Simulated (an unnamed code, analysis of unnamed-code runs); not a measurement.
## CaC2 (C2/m), Li_i hop between interstitial places: barriers by charge state

One jump of Li in CaC2 (C2/m) at several charges. The case: Li_i hop between interstitial places.

Method: migration barriers of one hop by charge state from climbing-image bands, r2SCAN; no image-charge correction, which largely cancels along a path, in analysis of the unnamed code runs 0.2.0.

### 1. Starting point

The cell holds 37 atoms: 12 Ca, 24 C and 1 Li. Cell: a = 11.472 Å, b = 8.119 Å, c = 7.402 Å, α = 105.0°, β = 90.0°, γ = 118.1°. It derives from CaC2 (space group C2/m). Nearest the centre at fractional (0.500, 0.500, 0.500): Li37 at 1.18 Å, C34 at 2.01 Å, C15 at 2.01 Å, C22 at 2.01 Å, C3 at 2.01 Å, Ca20 at 2.39 Å, Ca13 at 2.39 Å, C21 at 3.19 Å.

Coordinates:

```xyz
37
Lattice="0.0000 -11.4720 0.0000 -7.1618 3.8240 0.0005 2.1660 0.0000 -7.0781" Properties=species:S:1:pos:R:3 pbc="T T T"
Ca   -0.9205    0.0000   -1.7452
Ca   -0.4944   -1.9120   -5.3327
C    -2.0700   -1.9120   -3.0842
C     0.6551    0.0000   -3.9937
C     1.6959   -1.9120   -6.6660
C    -3.1108    0.0000   -0.4119
Ca   -4.5014    1.9120   -1.7449
Ca   -4.0753    0.0000   -5.3324
C    -5.6509    0.0000   -3.0839
C    -2.9258    1.9120   -3.9934
C    -1.8850    0.0000   -6.6657
C    -6.6917    1.9120   -0.4116
Ca   -0.9205   -3.8240   -1.7452
Ca   -0.4944   -5.7360   -5.3327
C    -2.0700   -5.7360   -3.0842
C     0.6551   -3.8240   -3.9937
C     1.6959   -5.7360   -6.6660
C    -3.1108   -3.8240   -0.4119
Ca   -4.5014   -1.9120   -1.7449
Ca   -4.0753   -3.8240   -5.3324
C    -5.6509   -3.8240   -3.0839
C    -2.9258   -1.9120   -3.9934
C    -1.8850   -3.8240   -6.6657
C    -6.6917   -1.9120   -0.4116
Ca   -0.9205   -7.6480   -1.7452
Ca   -0.4944   -9.5600   -5.3327
C    -2.0700   -9.5600   -3.0842
C     0.6551   -7.6480   -3.9937
C     1.6959   -9.5600   -6.6660
C    -3.1108   -7.6480   -0.4119
Ca   -4.5014   -5.7360   -1.7449
Ca   -4.0753   -7.6480   -5.3324
C    -5.6509   -7.6480   -3.0839
C    -2.9258   -5.7360   -3.9934
C    -1.8850   -7.6480   -6.6657
C    -6.6917   -5.7360   -0.4116
Li   -1.6483   -3.8240   -4.3528
```

The cell's shortest repeat is 7.4 Å.

### 2. The bands

Climbing-image bands with the unnamed code at the zone centre alone, on 4 threads of Arm Neoverse V1, shared host:

| charge | moment (μB) | images | iterations | energies along the band (eV) | time |
| --- | --- | --- | --- | --- | --- |
| +1 | 0 | 7 | 8 | 0.00, 0.09, 0.34, 0.60, 0.71, 0.60, 0.34, 0.09, 0.00 | 6.7 min |
| 0 | 1 | 7 | 5 | 0.00, 0.08, 0.32, 0.56, 0.67, 0.56, 0.30, 0.08, 0.00 | 13 min |

### 3. Barriers and rates

Arrhenius rates with an assumed prefactor of 1e13 per second. The hop rate by temperature:

```csv
temperature (K),charge +1 (1/s),"charge +0, moment 1 (1/s)"
200,1.6e-5,1.5e-4
300,13.6,61.9
400,12619,39233
600,1.2e7,2.5e7
800,3.6e8,6.3e8
1000,2.8e9,4.3e9
```

### 4. What came out

* barrier at charge plus 1: 0.71 eV
* barrier at charge 0, 1 μB: 0.67 eV

What this shows: The barrier is lowest at charge 0 (0.67 eV) and highest at +1 (0.71 eV). No image-charge correction is applied. The order of the top as a saddle was not checked for all atoms, so a bent path could be lower. Limits: sampling at the zone centre alone can move energies of charged and open-shell states by tenths of an eV or more in cells of this size; periodic copies of the defect are only 7.4 Å apart.

[Logs are printed without paths, hosts, clocks, repeated set-up lines and the standing remarks that a program may print on its own settings, such as how far it seeks lower states.]

[Hosts, paths, dates, database ids (printed as entryN), source tags and the programs' standing remarks are cut or masked in the printed files.]
